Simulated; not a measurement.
# A ladder of settings on liquid 96GeO2-4CaO (mol %) at 2500 K (71 atoms)

Aim: see how far forces, energy, pressure and gap of liquid 96GeO2-4CaO (mol %) at 2500 K (71 atoms) move when the settings change, and what each change costs. A setting counts as converged where the r.m.s. difference of forces stays under 1 % of the r.m.s. force.

Main program and level: unnamed code; Kohn-Sham DFT, PBE, PAW (set soft_2), plane waves.

Report form: the programs' logs are mostly left out.

**1. The starting structure**

The cell holds 71 atoms: 23 Ge, 1 Ca and 47 O. Its edges and angles: a = 10.367 Å, b = 10.367 Å, c = 10.367 Å, α = 90.0°, β = 90.0°, γ = 90.0°. 71 atoms (23 Ge, 1 Ca, 47 O) placed at random at 3.67 g/cm³, melted at 4000 K for 10 ps at fixed volume with the Morse and Coulomb pair potential with partial charges (Pedone, Malavasi, Menziani, Cormack and Segre, J. Phys. Chem. B 110, 11780 (2006)). Snapshot at the end of a hold of 10 ps at 2500 K and fixed volume.

What the set-up can't give: The network of bonds at the start is that of the classical potential that made the cell, and needn't be the one that DFT or experiment would give. Only the Γ point is sampled, in a cell whose shortest periodic width is 10 Å.

**2. Plane-wave single point**

The first run fixes the reference, at a cutoff of 420 eV.

File input.yaml:

```yaml
crystal:
  lattice:
    - [10.367, 0.0, 0.0]
    - [0.0, 10.367, 0.0]
    - [0.0, 0.0, 10.367]
  atoms:
    - { symbol: Ge, position: [0.58961, 0.69418, 0.63574] }
    - { symbol: Ge, position: [0.50017, 0.58525, 0.3783] }
    - { symbol: Ge, position: [0.05557, 0.20063, 0.02724] }
    - { symbol: Ge, position: [0.77875, 0.08421, 0.42096] }
    - { symbol: Ge, position: [0.54075, 0.12326, 0.23694] }
    - { symbol: Ge, position: [0.03798, 0.80261, 0.76363] }
    - { symbol: Ge, position: [0.29327, 0.41297, 0.95233] }
    - { symbol: Ge, position: [0.41914, 0.41662, 0.66169] }
[... 59 atom lines left out ...]
    - { symbol: O, position: [0.82314, 0.71782, 0.13018] }
    - { symbol: O, position: [0.15498, 0.06585, 0.02894] }
    - { symbol: O, position: [0.06671, 0.62822, 0.69596] }
    - { symbol: O, position: [0.86853, 0.94863, 0.39238] }
kpoints:
  mp_grid: { grid: [1, 1, 1] }
hamiltonian:
  xc: pbe
scf:
  occupations: { method: fermi_dirac, width: 0.025 }
output:
  forces: true
  stress: true
  populations: true
  dos:
    method: { smearing: { sigma: 0.1 } }
    de: 0.1
    projected: { site_lists: { Ca: [Ca], Ge: [Ge], O: [O] } }
  eigenvalues: true
  bader: true
  write_density: true
  write_potential: true
  volumetric_format: npy
  elf: true
```

Command:

```
> dft run input.yaml --threads 4 --pin off --max-ram 8192MiB --backend cpu --events-out ev --progress --plain --runs-dir out
```

Wall time 2.6 min (4 threads of Intel Xeon 6975P-C (Granite Rapids), shared host); peak memory 1.6 GiB.

Numbers from this run:

```
free energy                                      : -127238.1868 eV
free energy per atom                             : -1792.0871 eV/atom
SCF cycles                                       : 11
pressure                                         : 6.61 GPa
r.m.s. force component                           : 2.735 eV/Å
longest force                                    : 10.55 eV/Å
Fermi energy                                     : 4.259 eV
gap (highest filled to lowest empty level) : 0.3785 eV
spilling of the projection                       : 0.005419
```

The r.m.s. force component of 2.7 eV/Å and the pressure of 6.6 GPa set the scale for the differences below.

**3. Own harder PAW set (930 eV)**

The potentials are swapped, which tests an error that a higher cutoff doesn't remove. Both sets freeze the same number of core electrons. Besides, the cutoff goes from 420 to 930 eV.

This step: Kohn-Sham DFT, PBE, PAW (dft set), plane waves.

input.yaml, the sections that differ from step 2:

```yaml
hamiltonian:
  xc: pbe
  pseudopotentials: { kind: paw, source: dft }
output:
  forces: true
  stress: true
  populations: true
  dos:
    method: { smearing: { sigma: 0.15 } }
    de: 0.1
    projected: { site_lists: { Ca: [Ca], Ge: [Ge], O: [O] } }
  eigenvalues: true
# crystal, kpoints, scf: as in step 2
```

The job ended after 34 s (4 threads; peak memory 4.5 GiB; 2.1 min of CPU time).

Keys that differ from the reference: hamiltonian.pseudopotentials.kind = "paw" and hamiltonian.pseudopotentials.source = "dft".

Forces differ from the reference by 19 meV/Å r.m.s., 0.69 % of their size; the pressure by -0.15 GPa.

**4. Spin polarised**

Spin is switched on, but no starting moments are typed.

This step: Kohn-Sham DFT, PBE, PAW (set soft_2), plane waves.

input.yaml, as its differences from that of step 3:

```diff
@@ -11,5 +11,5 @@
   xc: pbe
-  pseudopotentials: { kind: paw, source: dft }
 scf:
   occupations: { method: fermi_dirac, width: 0.025 }
+  lower_state_search: "off"
 output:
@@ -23 +23,3 @@
   eigenvalues: true
+magnetization:
+  spin_polarized: true
```

Run time: 16 s. Hardware: 4 threads; peak memory 2.3 GiB; 60 s of CPU time.

The program notes that spin was on with no starting moments.

Keys that differ from the reference: magnetization.spin_polarized = true and scf.lower_state_search = "off".

Forces differ from the reference by 0.015 meV/Å r.m.s., 6.0e-4 % of their size. The run ended on the unpolarised solution; from a start without moments that doesn't show that none is preferred.

Numbers from this run:

| Property | Result |
| --- | --- |
| free energy | -127238.1868 eV |
| free energy per atom | -1792.0871 eV/atom |
| SCF cycles | 21 |
| pressure | 6.61 GPa |
| r.m.s. force component | 2.735 eV/Å |
| longest force | 10.55 eV/Å |
| Fermi energy | 4.259 eV |
| gap (highest filled to lowest empty level) | 0.3784 eV |
| spilling of the projection | 0.005419 |

Length of the force by element and coordination:

| element | coordination | atoms | mean length of the force (eV/Å) | spread | least | most |
| --- | --- | --- | --- | --- | --- | --- |
| Ca | all | 1 | 0.782 | 0 | 0.782 | 0.782 |
| Ge | all | 23 | 5.31 | 2.06 | 2.92 | 8.96 |
| Ge | 3 | 1 | 6.41 | 0 | 6.41 | 6.41 |
| Ge | 4 | 18 | 5.27 | 2.10 | 2.97 | 8.96 |
| Ge | 5 | 4 | 5.23 | 2.03 | 2.92 | 8.38 |
| O | all | 47 | 3.62 | 2.21 | 0.533 | 10.6 |
| O | 2 | 40 | 3.38 | 2.07 | 0.533 | 10.6 |
| O | 3 | 7 | 4.98 | 2.51 | 1.15 | 7.75 |

Löwdin charges by element and coordination (they lack the spilled electrons, 0.047 e an atom on average):

| element | coordination | atoms | mean charge (e) | spread | least | most |
| --- | --- | --- | --- | --- | --- | --- |
| Ca | all | 1 | 1.81 | 0 | 1.81 | 1.81 |
| Ge | all | 23 | 1.58 | 0.0511 | 1.49 | 1.70 |
| Ge | 3 | 1 | 1.62 | 0 | 1.62 | 1.62 |
| Ge | 4 | 18 | 1.59 | 0.0455 | 1.52 | 1.70 |
| Ge | 5 | 4 | 1.52 | 0.0305 | 1.49 | 1.56 |
| O | all | 47 | -0.742 | 0.0334 | -0.812 | -0.679 |
| O | 2 | 40 | -0.737 | 0.0282 | -0.812 | -0.685 |
| O | 3 | 7 | -0.773 | 0.0428 | -0.808 | -0.679 |

Density of states as counts of states in windows of 1 eV (from the Fermi level), total and the larger projections:

| from (eV) | to (eV) | total up | total down | O p | Ge p | Ge s |
| --- | --- | --- | --- | --- | --- | --- |
| -10 | -9 | 4.9 | 4.9 | 5.8 | 0.7 | 2.6 |
| -9 | -8 | 6.8 | 6.8 | 8.5 | 1.5 | 2.5 |
| -8 | -7 | 5.9 | 5.9 | 7.8 | 1.8 | 1.4 |
| -7 | -6 | 9.8 | 9.8 | 14.3 | 4.0 | 0.6 |
| -6 | -5 | 13.7 | 13.7 | 20.5 | 5.1 | 0.6 |
| -5 | -4 | 17.0 | 17.0 | 27.9 | 3.8 | 0.4 |
| -4 | -3 | 20.7 | 20.7 | 36.8 | 2.4 | 0.4 |
| -3 | -2 | 27.1 | 27.1 | 50.8 | 1.6 | 0.3 |
| -2 | -1 | 23.7 | 23.7 | 45.2 | 0.9 | 0.2 |
| -1 | 0 | 5.4 | 5.4 | 10.3 | 0.2 | 0.1 |
| 0 | 1 | 1.2 | 1.2 | 0.8 | 0.1 | 1.1 |
| 1 | 2 | 2.5 | 2.5 | 1.7 | 0.5 | 2.1 |
| 2 | 3 | 5.1 | 5.1 | 2.9 | 1.9 | 3.9 |
| 3 | 4 | 6.2 | 6.2 | 2.3 | 2.6 | 2.8 |
| 4 | 5 | 9.3 | 9.3 | 3.3 | 5.3 | 3.4 |

Between -26 and -10 eV lie 320 more states.

The levels nearest the highest filled one (over half full), pooled over k-points and spins:

| level less the highest filled one (eV) | occupation |
| --- | --- |
| -0.580 | 1 |
| -0.580 | 1 |
| -0.258 | 1 |
| -0.258 | 1 |
| 0 | 0.999 |
| 0 | 0.999 |
| 0.378 | 0.001 |
| 0.378 | 0.001 |
| 1.28 | 0 |
| 1.28 | 0 |
| 1.84 | 0 |
| 1.84 | 0 |

**5. Functional r2SCAN (500 eV)**

The meta-GGA r2SCAN uses the kinetic energy density as well as the density and its gradient. Besides, the cutoff goes from 420 to 500 eV.

This step: Kohn-Sham DFT, r2SCAN, PAW (set soft_2), plane waves.

input.yaml, the sections that differ from step 4:

```yaml
hamiltonian:
  xc: r2scan
scf:
  occupations: { method: fermi_dirac, width: 0.025 }
output:
  forces: true
  stress: true
  populations: true
  dos:
    method: { smearing: { sigma: 0.1 } }
    de: 0.1
    projected: { site_lists: { Ca: [Ca], Ge: [Ge], O: [O] } }
  eigenvalues: true
# crystal, kpoints: as in step 4
# magnetization: removed
```

Wall time 20 s (4 threads); peak memory 3.2 GiB; 74 s of CPU time.

Forces differ from the reference by 204 meV/Å r.m.s., 7.4 % of their size; the pressure by -5.6 GPa and the gap by +0.45 eV.

**6. Dispersion D4**

Semilocal functionals miss long-range dispersion, so a term for it is added. Such a term doesn't depend on the density, so the levels stay.

This step: Kohn-Sham DFT, PBE+D4, PAW (set soft_2), plane waves.

input.yaml, as its differences from that of step 5:

```diff
@@ -10,3 +10,4 @@
 hamiltonian:
-  xc: r2scan
+  xc: pbe
+  dispersion: d4
 scf:
```

The job ended after 8.5 s (4 threads; peak memory 1.5 GiB).

The program notes that the dispersion model switches parameters near this geometry.

Forces differ from the reference by 31 meV/Å r.m.s., 1.2 % of their size; the pressure by -1.5 GPa. The program warns that the dispersion model switches parameters near this geometry, so part of the change in forces and pressure may be an artefact.

**7. Functional RPBE**

This functional strengthens the gradient correction of exchange, which tends to weaken binding against PBE.

This step: Kohn-Sham DFT, RPBE, PAW (set soft_2), plane waves.

input.yaml, the sections that differ from step 6:

```yaml
hamiltonian:
  xc: rpbe
output:
  forces: true
  stress: true
  populations: intrinsic
  dos:
    method: { smearing: { sigma: 0.08 } }
    de: 0.1
    projected: { site_lists: { Ca: [Ca], Ge: [Ge], O: [O] } }
  eigenvalues: true
# crystal, kpoints, scf: as in step 6
```

It took 8 s on 4 threads; peak memory 1.6 GiB.

Forces differ from the reference by 85 meV/Å r.m.s., 3.1 % of their size; the pressure by +2.9 GPa and the gap by +0.061 eV.

**8. Cutoff 300 eV**

The basis is cut, and this run measures the price in accuracy. It goes from 420 to 300 eV.

This step: Kohn-Sham DFT, PBE, PAW (set soft_2), plane waves.

input.yaml, the sections that differ from step 7:

```yaml
hamiltonian:
  xc: pbe
output:
  forces: true
  stress: true
  populations: true
  dos:
    method: { smearing: { sigma: 0.1 } }
    de: 0.1
    projected: { site_lists: { Ca: [Ca], Ge: [Ge], O: [O] } }
  eigenvalues: true
basis:
  ecutwfc: "300 eV"
# crystal, kpoints, scf: as in step 7
```

The job ended after 5.2 s (4 threads; peak memory 1.1 GiB).

The program notes that the cutoff lies under the one recommended for these potentials.

Forces differ from the reference by 86 meV/Å r.m.s., 3.1 % of their size, over a tolerance of 1 %; the energy by +340 meV/atom, the pressure by +0.62 GPa and the gap by -0.027 eV. The setting is coarser than the default on purpose.

**9. Charge +1 (spin polarised)**

One electron is taken out with the atoms held, which probes the frontier levels; spin is allowed.

input.yaml, the sections that differ from step 8:

```yaml
total_charge: 1
scf:
  occupations: { method: fermi_dirac, width: 0.025 }
  lower_state_search: "off"
output:
  forces: true
  stress: true
  populations: true
  dos:
    method: { smearing: { sigma: 0.08 } }
    de: 0.1
    projected: { site_lists: { Ca: [Ca], Ge: [Ge], O: [O] } }
  eigenvalues: true
  write_density: true
  write_potential: true
  volumetric_format: npy
magnetization:
  spin_polarized: true
# crystal, kpoints, hamiltonian: as in step 8
# basis: removed
```

Elapsed: 27 s, on 4 threads; peak memory 2.5 GiB.

Keys that differ from the reference: magnetization.spin_polarized = true, scf.lower_state_search = "off" and total_charge = 1.

Forces differ from the reference by 247 meV/Å r.m.s., 9.0 % of their size. The charged cell sits on a uniform background, and 2 levels, counted over both spins, are partly filled, with a moment of 0.99 μB; smearing, self-interaction or a start without moments can each leave the charge so.

Read from the output:

- free energy: -127241.9238 eV
- free energy per atom: -1792.1398 eV/atom
- SCF cycles: 28
- pressure: 6.784 GPa
- r.m.s. force component: 2.698 eV/Å
- longest force: 10.66 eV/Å
- Fermi energy: 3.465 eV
- levels partly filled by over 2 per cent: 2
- total moment: 0.9903 μB
- absolute moment: 1.127 μB
- spilling of the projection: 0.005347

Length of the force by element and coordination:

| element | coordination | atoms | mean length of the force (eV/Å) | spread | least | most |
| --- | --- | --- | --- | --- | --- | --- |
| Ca | all | 1 | 0.825 | 0 | 0.825 | 0.825 |
| Ge | all | 23 | 5.14 | 2.10 | 2.21 | 8.98 |
| Ge | 3 | 1 | 6.16 | 0 | 6.16 | 6.16 |
| Ge | 4 | 18 | 5.18 | 2.14 | 2.21 | 8.98 |
| Ge | 5 | 4 | 4.66 | 2.05 | 2.74 | 8.09 |
| O | all | 47 | 3.59 | 2.24 | 0.628 | 10.7 |
| O | 2 | 40 | 3.36 | 2.09 | 0.628 | 10.7 |
| O | 3 | 7 | 4.95 | 2.57 | 1.18 | 7.90 |

Löwdin charges by element and coordination (they lack the spilled electrons, 0.046 e an atom on average):

```csv
element,coordination,atoms,mean charge (e),spread,least,most
Ca,all,1,1.81,0,1.81,1.81
Ge,all,23,1.60,0.0502,1.50,1.71
Ge,3,1,1.63,0,1.63,1.63
Ge,4,18,1.61,0.0447,1.53,1.71
Ge,5,4,1.54,0.032,1.50,1.58
O,all,47,-0.728,0.0329,-0.802,-0.649
O,2,40,-0.722,0.0264,-0.774,-0.649
O,3,7,-0.765,0.0415,-0.802,-0.675
```

Magnetic moments by element and coordination:

```
element  coordination  atoms  mean moment (μB)  spread    least     most
     Ca           all      1                 0       0        0        0
     Ge           all     23           -3.0e-4  3.0e-4  -0.0012        0
     Ge             3      1           -2.0e-4       0  -2.0e-4  -2.0e-4
     Ge             4     18           -2.0e-4  3.0e-4  -0.0012        0
     Ge             5      4           -6.0e-4  5.0e-4  -0.0011  -1.0e-4
      O           all     47            0.0176  0.0387  -8.0e-4    0.162
      O             2     40            0.0199  0.0414  -8.0e-4    0.162
      O             3      7            0.0041  0.0071  -3.0e-4   0.0206
```

States in the cell by windows of 1 eV, zero at the Fermi level; the larger projections on atomic orbitals stand beside the total:

| from (eV) | to (eV) | total up | total down | O p | Ge p | Ge s | O s |
| --- | --- | --- | --- | --- | --- | --- | --- |
| -18 | -17 | 12.4 | 11.9 | 0.3 | 3.7 | 1.2 | 17.8 |
| -17 | -16 | 13.7 | 13.6 | 0.3 | 4.0 | 0.5 | 21.6 |
| -16 | -15 | 1.9 | 2.6 | 0.0 | 0.4 | 0.0 | 3.8 |
| -15 | -11 | 0.0 | 0.0 | 0.0 | 0.0 | 0.0 | 0.0 |
| -11 | -10 | 2.0 | 2.0 | 2.3 | 0.2 | 1.2 | 0.2 |
| -10 | -9 | 5.0 | 5.0 | 5.7 | 0.4 | 3.2 | 0.5 |
| -9 | -8 | 5.8 | 5.7 | 6.8 | 0.9 | 2.9 | 0.8 |
| -8 | -7 | 6.5 | 6.5 | 8.3 | 1.5 | 2.3 | 0.8 |
| -7 | -6 | 5.7 | 5.7 | 7.8 | 1.9 | 1.0 | 0.5 |
| -6 | -5 | 11.1 | 11.0 | 16.2 | 4.7 | 0.5 | 0.4 |
| -5 | -4 | 13.6 | 13.5 | 20.5 | 4.7 | 0.5 | 1.0 |
| -4 | -3 | 16.5 | 16.5 | 27.4 | 3.4 | 0.4 | 1.2 |
| -3 | -2 | 23.8 | 23.3 | 42.4 | 2.4 | 0.4 | 1.2 |
| -2 | -1 | 28.5 | 27.9 | 53.3 | 1.4 | 0.3 | 0.6 |
| -1 | 0 | 22.6 | 22.5 | 43.3 | 0.7 | 0.1 | 0.3 |
| 0 | 1 | 0.4 | 1.6 | 1.5 | 0.0 | 0.3 | 0.1 |
| 1 | 2 | 1.5 | 1.6 | 1.0 | 0.2 | 1.4 | 0.4 |
| 2 | 3 | 2.3 | 2.2 | 1.5 | 0.5 | 1.8 | 0.5 |
| 3 | 4 | 5.5 | 5.5 | 3.1 | 2.2 | 4.1 | 1.2 |
| 4 | 5 | 7.1 | 7.1 | 2.6 | 3.0 | 3.3 | 1.2 |

The curve was stored every 0.10 eV, coarse against its broadening of 0.08 eV, so these counts are rough.

Between -26 and -18 eV lie 274 more states.

The levels nearest the highest filled one (over half full), pooled over k-points and spins:

| level less the highest filled one (eV) | occupation |
| --- | --- |
| -0.213 | 1 |
| -0.174 | 1 |
| -0.170 | 1 |
| -0.0923 | 0.995 |
| -0.0796 | 0.992 |
| 0 | 0.842 |
| 0.0814 | 0.171 |
| 1.04 | 0 |
| 1.05 | 0 |
| 1.95 | 0 |
| 1.96 | 0 |
| 2.46 | 0 |

Spin density in the ab plane at fractional z = 0.696, with atoms of Ge and Ca and O within 0.2 Å of it.

Ten even steps from '0' (-0.11 × 1e-2 e/Å³) to '9' (4.44 × 1e-2 e/Å³), each cell a mean:
```
00000000000000000000000000000
00000000000000000000000000000
00000000000000000000000000000
00000000000000000000000000000
00000000000000000000000000000
00000000000000000000000000000
00000000000000000000001100000
00100000000000000000003610000
01100000000000000000002971000
01100000000000000000001751000
00000000000000000000000000000
00000000000000000000000000000
00000000000000000000000026300
00000000000000000000000024100
00000000000000000000000001100
00000000000000000000000000000
00000000000000000000000000000
00000000000000000000000000000
00000000000000000000000000000
00000000000000000000000000000
00000000000000000000000000000
00000000000000000000000000000
00000000000000000000000000000
00000000000000000000000000000
```
Columns run along a (10.4 Å), rows up along b (10.4 Å). Atoms in or near the plane, at fractional coordinates: Ge at (0.63, 0.17), Ca at (0.10, 0.34), O at (0.58, 0.32), O at (0.53, 0.82), O at (0.80, 0.64), O at (0.07, 0.63).

Electrostatic potential energy in the ab plane at fractional z = 0.696, with atoms of Ge and Ca and O within 0.2 Å of it. With pseudopotentials it is smooth inside the atoms' cores, unlike the true potential.

Values in eV, 13 rows by 16 columns, each cell a mean:
```
  8   8   9  10   8  -2 -28 -34 -12   6   9   9   9   9   9   9
 -3   0   6  10   9   4  -9 -17 -24  -4   9   9   9  10   9   5
-19 -12   4   9  10  10   8  -2 -33 -17   4   8  10  10   8  -1
 -2  -1   8  10  11  10   9   6  -7 -22 -11   5   3   2   8   5
-21 -32   4  11  11  10  10   7  -3 -15  -6   5 -28 -29   4   6
 -4  -9   8  11  10   9   8  -4 -15   4   7   8   1  -1   3   3
  6   6   6   8   8   1 -12 -11  -2   9  10   9   8  -1  -6   4
 -2 -18 -13   2   6  -8 -31 -27  -1   6  10  11  10 -15 -27   4
-15 -37 -34  -3   6   2 -10  -7 -11 -33  -4  10  11   9   8   6
 -3 -17 -12   2   8   8   8   8   1 -22 -11   3   9  10   9   6
  6   4   4   7   9   9   9   8  -2 -29 -34 -11   7   9   9   8
  8   8   8   9   9   8   8   1  -9 -15 -19  -2   7   9   9   9
  9   9   9   9   9   4  -9 -15  -4   5   6   8   8   8   9   9
```
Columns run along a (10.4 Å; values clipped at the 3rd and 97th percentile), rows up along b (10.4 Å). Atoms in or near the plane, at fractional coordinates: Ge at (0.63, 0.17), Ca at (0.10, 0.34), O at (0.58, 0.32), O at (0.53, 0.82), O at (0.80, 0.64), O at (0.07, 0.63).

**10. Functional PBEsol**

PBEsol restores the gradient expansion of exchange for slowly varying densities and usually gives shorter bonds in solids than PBE.

This step: Kohn-Sham DFT, PBEsol, PAW (set soft_2), plane waves.

input.yaml, the sections that differ from step 9:

```yaml
hamiltonian:
  xc: pbesol
scf:
  occupations: { method: fermi_dirac, width: 0.025 }
output:
  forces: true
  stress: true
  populations: true
  dos:
    method: { smearing: { sigma: 0.15 } }
    de: 0.1
    projected: { site_lists: { Ca: [Ca], Ge: [Ge], O: [O] } }
  eigenvalues: true
# crystal, kpoints: as in step 9
# total_charge: removed
# magnetization: removed
```

It took 7.8 s on 4 threads; peak memory 1.5 GiB.

Forces differ from the reference by 122 meV/Å r.m.s., 4.5 % of their size; the pressure by -3.6 GPa and the gap by -0.034 eV.

(Part 1 of 2 ends here.)

[Logs are printed without paths, hosts, clocks, repeated set-up lines and the standing remarks that a program may print on its own settings, such as how far it seeks lower states.]

[Hosts, paths, dates, database ids (printed as entryN), source tags and the programs' standing remarks are cut or masked in the printed files.]
